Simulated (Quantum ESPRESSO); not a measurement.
# ZnS (F-43m): what a setting does to the phonons, part 3 of 7

Wanted: convergence of the phonon frequencies of ZnS (F-43m).

Quantum ESPRESSO 7.5; DFT LDA, scalar-relativistic, plane waves, PseudoDojo norm-conserving pseudopotentials.

So far. Step 6 (Zone-centre analysis): The rule moves no optical mode by more than 0.1 cm⁻¹. Step 7 (The LO-TO splitting (1 0 0)): The field moves one mode, from 291 to 348 cm⁻¹; the others stay. The relaxed cell has a = 5.298 Å (conventional setting).

The database entry behind the starting cell differs from later determinations by our own check (about 0.1 % short), so it need not match the best structure at ambient conditions.

## (11) Zone-centre response, cutoff 42 Ry

It starts from a fresh copy of the ground state of step 10.

ph.in

```
phonons
&INPUTPH
  prefix = 'x'
  outdir = './tmp'
  fildyn = 's.dyn'
  tr2_ph = 1.0d-18
  epsil  = .true.
/
0.000000000000 0.000000000000 0.000000000000
```

The run is started by

```bash
> OMP_NUM_THREADS=1 mpirun -n 8 ph.x -nk 8 -in ph.in > ph.out
```

What it wrote:

```text
[banners, grids, parts of the stress and lines that vanish by symmetry left out]
[banner, memory and clock lines left out]
Program PHONON v.7.5

[...]
Exchange-correlation= PW
                           (   1   4   0   0   0   0   0)
[...]
kinetic-energy cut-off    =      42.0000  Ry
     charge density cut-off    =     168.0000  Ry
     convergence threshold     =      1.0E-18
[...]
Exchange-correlation= PW
                           (   1   4   0   0   0   0   0)
[...]
q = (   0.0000000   0.0000000   0.0000000 )
     25 Sym.Ops. (with q -> -q+G )
     G cutoff =  213.2357  (   9257 G-vectors)     FFT grid: ( 30, 30, 30)
     number of k points=    72
[...]
Mode symmetry, T_d (-43m)  point group:
[...]
Dielectric constant
[...]
End of electric fields calculation
          Dielectric constant in cartesian axis
          (       6.446956869      -0.000000000       0.000000000 )
[...]
Ey  (       -0.00000        2.79831       -0.00000 )
      Ez  (        0.00000       -0.00000        2.79831 )
           atom    2  S     Mean Z*:       -1.93978
      Ex  (       -1.93978       -0.00000       -0.00000 )
      Ey  (       -0.00000       -1.93978       -0.00000 )
      Ez  (       -0.00000       -0.00000       -1.93978 )
          Effective charges Sum: Mean:        0.85853
[...]
Effective charges (d Force / dE) in cartesian axis with asr applied:
           atom    1  Zn    Mean Z*:        2.36904
[...]
atom    2  S     Mean Z*:       -2.36904
[...]
q = (    0.000000000   0.000000000   0.000000000 )
[...]
freq (    1) =      -0.170465 [THz] =      -5.686113 [cm-1]
     freq (    2) =      -0.170465 [THz] =      -5.686113 [cm-1]
     freq (    3) =      -0.170465 [THz] =      -5.686113 [cm-1]
     freq (    4) =       8.835348 [THz] =     294.715482 [cm-1]
     freq (    5) =       8.835348 [THz] =     294.715482 [cm-1]
     freq (    6) =       8.835348 [THz] =     294.715482 [cm-1]
[...]
Mode symmetry, T_d (-43m)  point group:
     freq (   1-   3) =         -5.7  [cm-1]   --> T_2  G_15 P_4   I+R
     freq (   4-   6) =        294.7  [cm-1]   --> T_2  G_15 P_4   I+R
```

Elapsed: 78 s, on 8 MPI ranks of Arm Neoverse V2, shared host.

## (12) Ground state, cutoff 55 Ry

scf.in

```
&CONTROL
  calculation = 'scf'
  prefix      = 'x'
  outdir      = './tmp'
  pseudo_dir  = './pseudo'
  tprnfor     = .true.
  tstress     = .true.
/
&SYSTEM
  ibrav       = 0
  nat         = 2
  ntyp        = 2
  ecutwfc     = 55.0
  occupations = 'fixed'
  nbnd        = 15
/
&ELECTRONS
  conv_thr         = 1.0d-12
  mixing_beta      = 0.7
  electron_maxstep = 100
/
ATOMIC_SPECIES
 Zn     65.3800  Zn.upf
 S      32.0600  S.upf
CELL_PARAMETERS angstrom
    -2.648752439    0.000000000    2.648752439
     0.000000000    2.648752439    2.648752439
    -2.648752439    2.648752439    0.000000000
ATOMIC_POSITIONS crystal
 Zn     0.250000000   0.250000000   0.250000000
 S      0.000000000   0.000000000   0.000000000
K_POINTS automatic
 12 12 12 0 0 0
```

The run is started by

```bash
> OMP_NUM_THREADS=1 mpirun -n 8 pw.x -nk 8 -in scf.in > scf.out
```

What it wrote:

```text
[banners, grids, parts of the stress and lines that vanish by symmetry left out]
[banner, memory and clock lines left out]
Program PWSCF v.7.5

[...]
kinetic-energy cutoff     =      55.0000  Ry
     charge density cutoff     =     220.0000  Ry
     scf convergence threshold =      1.0E-12
[...]
Exchange-correlation= SLA  PW   NOGX NOGC
                           (   1   4   0   0   0   0   0)
[...]
24 Sym. Ops. (no inversion) found
[...]
number of k points=    72
[...]
End of self-consistent calculation
[...]
highest occupied, lowest unoccupied level (ev):     7.9190   10.0301
!    total energy              =    -439.86346737 Ry
[...]
convergence has been achieved in  11 iterations
[...]
atom    1 type  1   force =    -0.00000000   -0.00000000    0.00000000
     atom    2 type  2   force =    -0.00000000   -0.00000000    0.00000000
     Total force =     0.000000     Total SCF correction =     0.000000
[...]
total   stress  (Ry/bohr**3)                   (kbar)     P=    -1018.56
[...]
XML data file, charge density, pseudopotentials, collected wavefunctions
```

It took 5.5 s on 8 MPI ranks; 42 s of CPU time.

## (13) Zone-centre response, cutoff 55 Ry

It starts from a fresh copy of the ground state of step 12.

ph.in is that of step 11.

The run is started by

```bash
> OMP_NUM_THREADS=1 mpirun -n 8 ph.x -nk 8 -in ph.in > ph.out
```

What it wrote:

```text
[banners, grids, parts of the stress and lines that vanish by symmetry left out]
[banner, memory and clock lines left out]
Program PHONON v.7.5

[...]
Exchange-correlation= PW
                           (   1   4   0   0   0   0   0)
[...]
kinetic-energy cut-off    =      55.0000  Ry
     charge density cut-off    =     220.0000  Ry
     convergence threshold     =      1.0E-18
[...]
Exchange-correlation= PW
                           (   1   4   0   0   0   0   0)
[...]
q = (   0.0000000   0.0000000   0.0000000 )
     25 Sym.Ops. (with q -> -q+G )
     G cutoff =  279.2373  (  13803 G-vectors)     FFT grid: ( 36, 36, 36)
     number of k points=    72
[...]
Mode symmetry, T_d (-43m)  point group:
[...]
Dielectric constant
[...]
End of electric fields calculation
          Dielectric constant in cartesian axis
          (       6.237335575      -0.000000000      -0.000000000 )
[...]
Ey  (       -0.00000        2.06876        0.00000 )
      Ez  (       -0.00000       -0.00000        2.06876 )
           atom    2  S     Mean Z*:       -1.90945
      Ex  (       -1.90945        0.00000       -0.00000 )
      Ey  (       -0.00000       -1.90945       -0.00000 )
      Ez  (        0.00000        0.00000       -1.90945 )
          Effective charges Sum: Mean:        0.15931
[...]
Effective charges (d Force / dE) in cartesian axis with asr applied:
           atom    1  Zn    Mean Z*:        1.98910
[...]
atom    2  S     Mean Z*:       -1.98910
[...]
q = (    0.000000000   0.000000000   0.000000000 )
[...]
freq (    1) =      -0.097012 [THz] =      -3.235967 [cm-1]
     freq (    2) =      -0.097012 [THz] =      -3.235967 [cm-1]
     freq (    3) =      -0.097012 [THz] =      -3.235967 [cm-1]
     freq (    4) =       8.686141 [THz] =     289.738463 [cm-1]
     freq (    5) =       8.686141 [THz] =     289.738463 [cm-1]
     freq (    6) =       8.686141 [THz] =     289.738463 [cm-1]
[...]
Mode symmetry, T_d (-43m)  point group:
     freq (   1-   3) =         -3.2  [cm-1]   --> T_2  G_15 P_4   I+R
     freq (   4-   6) =        289.7  [cm-1]   --> T_2  G_15 P_4   I+R
```

It took 2.2 min on 8 MPI ranks.

## (14) Self-consistent run for the response, cutoff 67 Ry

Edit scf.in of step 12 so:

```diff
@@ -12,3 +12,3 @@
   ntyp        = 2
-  ecutwfc     = 55.0
+  ecutwfc     = 67.0
   occupations = 'fixed'
```

The run is started by

```bash
> OMP_NUM_THREADS=1 mpirun -n 8 pw.x -nk 8 -in scf.in > scf.out
```

What it wrote:

```text
[banners, grids, parts of the stress and lines that vanish by symmetry left out]
[banner, memory and clock lines left out]
Program PWSCF v.7.5

[...]
kinetic-energy cutoff     =      67.0000  Ry
     charge density cutoff     =     268.0000  Ry
     scf convergence threshold =      1.0E-12
[...]
Exchange-correlation= SLA  PW   NOGX NOGC
                           (   1   4   0   0   0   0   0)
[...]
24 Sym. Ops. (no inversion) found
[...]
number of k points=    72
[...]
End of self-consistent calculation
[...]
highest occupied, lowest unoccupied level (ev):     7.9285   10.0489
!    total energy              =    -440.07106982 Ry
[...]
convergence has been achieved in  12 iterations
[...]
atom    1 type  1   force =    -0.00000000    0.00000000    0.00000000
     atom    2 type  2   force =     0.00000000    0.00000000   -0.00000000
     Total force =     0.000000     Total SCF correction =     0.000000
[...]
total   stress  (Ry/bohr**3)                   (kbar)     P=      -79.02
[...]
XML data file, charge density, pseudopotentials, collected wavefunctions
```

Elapsed: 6.8 s, on 8 MPI ranks; 53 s of CPU time.

## (15) Linear response at Γ, cutoff 67 Ry

It starts from a fresh copy of the ground state of step 14.

ph.in is that of step 13.

The run is started by

```bash
> OMP_NUM_THREADS=1 mpirun -n 8 ph.x -nk 8 -in ph.in > ph.out
```

What it wrote:

```text
[banners, grids, parts of the stress and lines that vanish by symmetry left out]
[banner, memory and clock lines left out]
Program PHONON v.7.5

[...]
Exchange-correlation= PW
                           (   1   4   0   0   0   0   0)
[...]
kinetic-energy cut-off    =      67.0000  Ry
     charge density cut-off    =     268.0000  Ry
     convergence threshold     =      1.0E-18
[...]
Exchange-correlation= PW
                           (   1   4   0   0   0   0   0)
[...]
q = (   0.0000000   0.0000000   0.0000000 )
     25 Sym.Ops. (with q -> -q+G )
     G cutoff =  340.1618  (  18643 G-vectors)     FFT grid: ( 40, 40, 40)
     number of k points=    72
[...]
Mode symmetry, T_d (-43m)  point group:
[...]
Dielectric constant
[...]
End of electric fields calculation
          Dielectric constant in cartesian axis
          (       6.228334559      -0.000000000       0.000000000 )
[...]
Ey  (       -0.00000        1.92484        0.00000 )
      Ez  (        0.00000        0.00000        1.92484 )
           atom    2  S     Mean Z*:       -1.90905
      Ex  (       -1.90905        0.00000        0.00000 )
      Ey  (        0.00000       -1.90905        0.00000 )
      Ez  (        0.00000        0.00000       -1.90905 )
          Effective charges Sum: Mean:        0.01579
[...]
Effective charges (d Force / dE) in cartesian axis with asr applied:
           atom    1  Zn    Mean Z*:        1.91694
[...]
atom    2  S     Mean Z*:       -1.91694
[...]
q = (    0.000000000   0.000000000   0.000000000 )
[...]
freq (    1) =       0.014614 [THz] =       0.487476 [cm-1]
     freq (    2) =       0.014614 [THz] =       0.487476 [cm-1]
     freq (    3) =       0.014614 [THz] =       0.487476 [cm-1]
     freq (    4) =       8.725669 [THz] =     291.056983 [cm-1]
     freq (    5) =       8.725669 [THz] =     291.056983 [cm-1]
     freq (    6) =       8.725669 [THz] =     291.056983 [cm-1]
[...]
Mode symmetry, T_d (-43m)  point group:
     freq (   1-   3) =          0.5  [cm-1]   --> T_2  G_15 P_4   I+R
     freq (   4-   6) =        291.1  [cm-1]   --> T_2  G_15 P_4   I+R
```

Wall time 2.9 min (8 MPI ranks).

The highest optical mode without the LO-TO term lies at 291.1 cm⁻¹, +1.3 from the run before.

## (16) Zone-centre response, cutoff 84 Ry

It starts from a fresh copy of the ground state of step 4.

ph.in is that of step 15.

What it wrote:

```text
[banners, grids, parts of the stress and lines that vanish by symmetry left out]
[banner, memory and clock lines left out]
Program PHONON v.7.5

[...]
Exchange-correlation= PW
                           (   1   4   0   0   0   0   0)
[...]
kinetic-energy cut-off    =      84.0000  Ry
     charge density cut-off    =     336.0000  Ry
     convergence threshold     =      1.0E-18
[...]
Exchange-correlation= PW
                           (   1   4   0   0   0   0   0)
[...]
q = (   0.0000000   0.0000000   0.0000000 )
     25 Sym.Ops. (with q -> -q+G )
     G cutoff =  426.4715  (  26229 G-vectors)     FFT grid: ( 45, 45, 45)
     number of k points=    72
[...]
Mode symmetry, T_d (-43m)  point group:
[...]
Dielectric constant
[...]
End of electric fields calculation
          Dielectric constant in cartesian axis
          (       6.227268596      -0.000000000      -0.000000000 )
[...]
Ey  (       -0.00000        1.90793        0.00000 )
      Ez  (       -0.00000        0.00000        1.90793 )
           atom    2  S     Mean Z*:       -1.90894
      Ex  (       -1.90894        0.00000       -0.00000 )
      Ey  (        0.00000       -1.90894       -0.00000 )
      Ez  (       -0.00000       -0.00000       -1.90894 )
          Effective charges Sum: Mean:       -0.00101
[...]
Effective charges (d Force / dE) in cartesian axis with asr applied:
           atom    1  Zn    Mean Z*:        1.90844
[...]
atom    2  S     Mean Z*:       -1.90844
[...]
q = (    0.000000000   0.000000000   0.000000000 )
[...]
freq (    1) =       0.084900 [THz] =       2.831944 [cm-1]
     freq (    2) =       0.084900 [THz] =       2.831944 [cm-1]
     freq (    3) =       0.084900 [THz] =       2.831944 [cm-1]
     freq (    4) =       8.729817 [THz] =     291.195347 [cm-1]
     freq (    5) =       8.729817 [THz] =     291.195347 [cm-1]
     freq (    6) =       8.729817 [THz] =     291.195347 [cm-1]
[...]
Mode symmetry, T_d (-43m)  point group:
     freq (   1-   3) =          2.8  [cm-1]   --> T_2  G_15 P_4   I+R
     freq (   4-   6) =        291.2  [cm-1]   --> T_2  G_15 P_4   I+R
```

Run time: 5.3 min. Hardware: 8 MPI ranks.

The highest optical mode without the LO-TO term lies at 291.2 cm⁻¹, +0.1 from the run before.

## (17) Ground state, cutoff 105 Ry

Edit scf.in of step 14 so:

```diff
@@ -12,3 +12,3 @@
   ntyp        = 2
-  ecutwfc     = 67.0
+  ecutwfc     = 105.0
   occupations = 'fixed'
```

The run is started by

```bash
> OMP_NUM_THREADS=1 mpirun -n 8 pw.x -nk 8 -in scf.in > scf.out
```

What it wrote:

```text
[banners, grids, parts of the stress and lines that vanish by symmetry left out]
[banner, memory and clock lines left out]
Program PWSCF v.7.5

[...]
kinetic-energy cutoff     =     105.0000  Ry
     charge density cutoff     =     420.0000  Ry
     scf convergence threshold =      1.0E-12
[...]
Exchange-correlation= SLA  PW   NOGX NOGC
                           (   1   4   0   0   0   0   0)
[...]
24 Sym. Ops. (no inversion) found
[...]
number of k points=    72
[...]
End of self-consistent calculation
[...]
highest occupied, lowest unoccupied level (ev):     7.9276   10.0507
!    total energy              =    -440.08073085 Ry
[...]
convergence has been achieved in  11 iterations
[...]
atom    1 type  1   force =     0.00000000    0.00000000    0.00000000
     atom    2 type  2   force =     0.00000000    0.00000000   -0.00000000
     Total force =     0.000000     Total SCF correction =     0.000000
[...]
total   stress  (Ry/bohr**3)                   (kbar)     P=        0.00
[...]
XML data file, charge density, pseudopotentials, collected wavefunctions
```

It took 12 s on 8 MPI ranks; 96 s of CPU time.

## (18) Zone-centre response, cutoff 105 Ry

It starts from a fresh copy of the ground state of step 17.

ph.in is that of step 16.

The run is started by

```bash
> OMP_NUM_THREADS=1 mpirun -n 8 ph.x -nk 8 -in ph.in > ph.out
```

What it wrote:

```text
[banners, grids, parts of the stress and lines that vanish by symmetry left out]
[banner, memory and clock lines left out]
Program PHONON v.7.5

[...]
Exchange-correlation= PW
                           (   1   4   0   0   0   0   0)
[...]
kinetic-energy cut-off    =     105.0000  Ry
     charge density cut-off    =     420.0000  Ry
     convergence threshold     =      1.0E-18
[...]
Exchange-correlation= PW
                           (   1   4   0   0   0   0   0)
[...]
q = (   0.0000000   0.0000000   0.0000000 )
     25 Sym.Ops. (with q -> -q+G )
     G cutoff =  533.0894  (  36325 G-vectors)     FFT grid: ( 48, 48, 48)
     number of k points=    72
[...]
Mode symmetry, T_d (-43m)  point group:
[...]
Dielectric constant
[...]
End of electric fields calculation
          Dielectric constant in cartesian axis
          (       6.227386752       0.000000000       0.000000000 )
[...]
Ey  (       -0.00000        1.90792        0.00000 )
      Ez  (       -0.00000        0.00000        1.90792 )
           atom    2  S     Mean Z*:       -1.90895
      Ex  (       -1.90895        0.00000       -0.00000 )
      Ey  (        0.00000       -1.90895       -0.00000 )
      Ez  (       -0.00000       -0.00000       -1.90895 )
          Effective charges Sum: Mean:       -0.00104
[...]
Effective charges (d Force / dE) in cartesian axis with asr applied:
           atom    1  Zn    Mean Z*:        1.90844
[...]
atom    2  S     Mean Z*:       -1.90844
[...]
q = (    0.000000000   0.000000000   0.000000000 )
[...]
freq (    1) =       0.087652 [THz] =       2.923761 [cm-1]
     freq (    2) =       0.087652 [THz] =       2.923761 [cm-1]
     freq (    3) =       0.087652 [THz] =       2.923761 [cm-1]
     freq (    4) =       8.729890 [THz] =     291.197798 [cm-1]
     freq (    5) =       8.729890 [THz] =     291.197798 [cm-1]
     freq (    6) =       8.729890 [THz] =     291.197798 [cm-1]
[...]
Mode symmetry, T_d (-43m)  point group:
     freq (   1-   3) =          2.9  [cm-1]   --> T_2  G_15 P_4   I+R
     freq (   4-   6) =        291.2  [cm-1]   --> T_2  G_15 P_4   I+R
```

Elapsed: 5.8 min, on 8 MPI ranks.

The highest optical mode without the LO-TO term lies at 291.2 cm⁻¹, +0.0 from the run before.

## (19) The series together: ecutwfc

No sum rule. Series, by row:

```
ecutwfc (Ry)  mode 1 (cm⁻¹)  mode 2 (cm⁻¹)  mode 3 (cm⁻¹)  mode 4 (cm⁻¹)  mode 5 (cm⁻¹)  mode 6 (cm⁻¹)  mean ε∞  pressure (GPa)  CPU time (s)
          29          -9.04          -9.04          -9.04          192.5          192.5          192.5    18.26           -1844         338.6
          42          -5.69          -5.69          -5.69          294.7          294.7          294.7    6.447          -615.6         648.7
          55          -3.24          -3.24          -3.24          289.7          289.7          289.7    6.237          -101.9          1103
          67           0.49           0.49           0.49          291.1          291.1          291.1    6.228            -7.9          1463
          84           2.83           2.83           2.83          291.2          291.2          291.2    6.227               0          2603
         105           2.92           2.92           2.92          291.2          291.2          291.2    6.227               0          2883
```

Shifts of the modes along the series. The frequency less that of the tightest run, optical mode 1 by ecutwfc:

```
ecutwfc (Ry)  frequency less that of the tightest run, optical mode 1 (cm⁻¹)
        29.0                                                           -98.7
        42.0                                                            3.52
        55.0                                                           -1.46
        67.0                                                           -0.14
        84.0                                                               0
       105.0                                                               0
```

The loosest runs are far off; in its optical modes the run next to the reference lies 0.00 cm⁻¹ from it.

## (20) Self-consistent run for the response, k mesh 2×2×2

Edit scf.in of step 17 so:

```diff
@@ -12,3 +12,3 @@
   ntyp        = 2
-  ecutwfc     = 105.0
+  ecutwfc     = 84.0
   occupations = 'fixed'
@@ -32,2 +32,2 @@
 K_POINTS automatic
- 12 12 12 0 0 0
+ 2 2 2 0 0 0
```

The run is started by

```bash
> OMP_NUM_THREADS=1 mpirun -n 8 pw.x -nk 2 -in scf.in > scf.out
```

What it wrote:

```text
[banners, grids, parts of the stress and lines that vanish by symmetry left out]
[banner, memory and clock lines left out]
Program PWSCF v.7.5

[...]
kinetic-energy cutoff     =      84.0000  Ry
     charge density cutoff     =     336.0000  Ry
     scf convergence threshold =      1.0E-12
[...]
Exchange-correlation= SLA  PW   NOGX NOGC
                           (   1   4   0   0   0   0   0)
[...]
24 Sym. Ops. (no inversion) found
[...]
number of k points=     3
[...]
End of self-consistent calculation
[...]
highest occupied, lowest unoccupied level (ev):     8.2623   10.2160
!    total energy              =    -439.97570587 Ry
[...]
convergence has been achieved in  12 iterations
[...]
atom    1 type  1   force =    -0.00000000   -0.00000000    0.00000000
     atom    2 type  2   force =     0.00000000    0.00000000   -0.00000000
     Total force =     0.000000     Total SCF correction =     0.000000
[...]
total   stress  (Ry/bohr**3)                   (kbar)     P=       65.72
[...]
XML data file, charge density, pseudopotentials, collected wavefunctions
```

It took 1.5 s on 8 MPI ranks.

[end of part 3 of 7]

[Host names and launcher messages were left out of these logs when they were recorded.]

[Logs are printed without paths, hosts, clocks, repeated set-up lines and the standing remarks that a program may print on its own settings, such as how far it seeks lower states.]

[Hosts, paths, dates, database ids (printed as entryN), source tags and the programs' standing remarks are cut or masked in the printed files.]
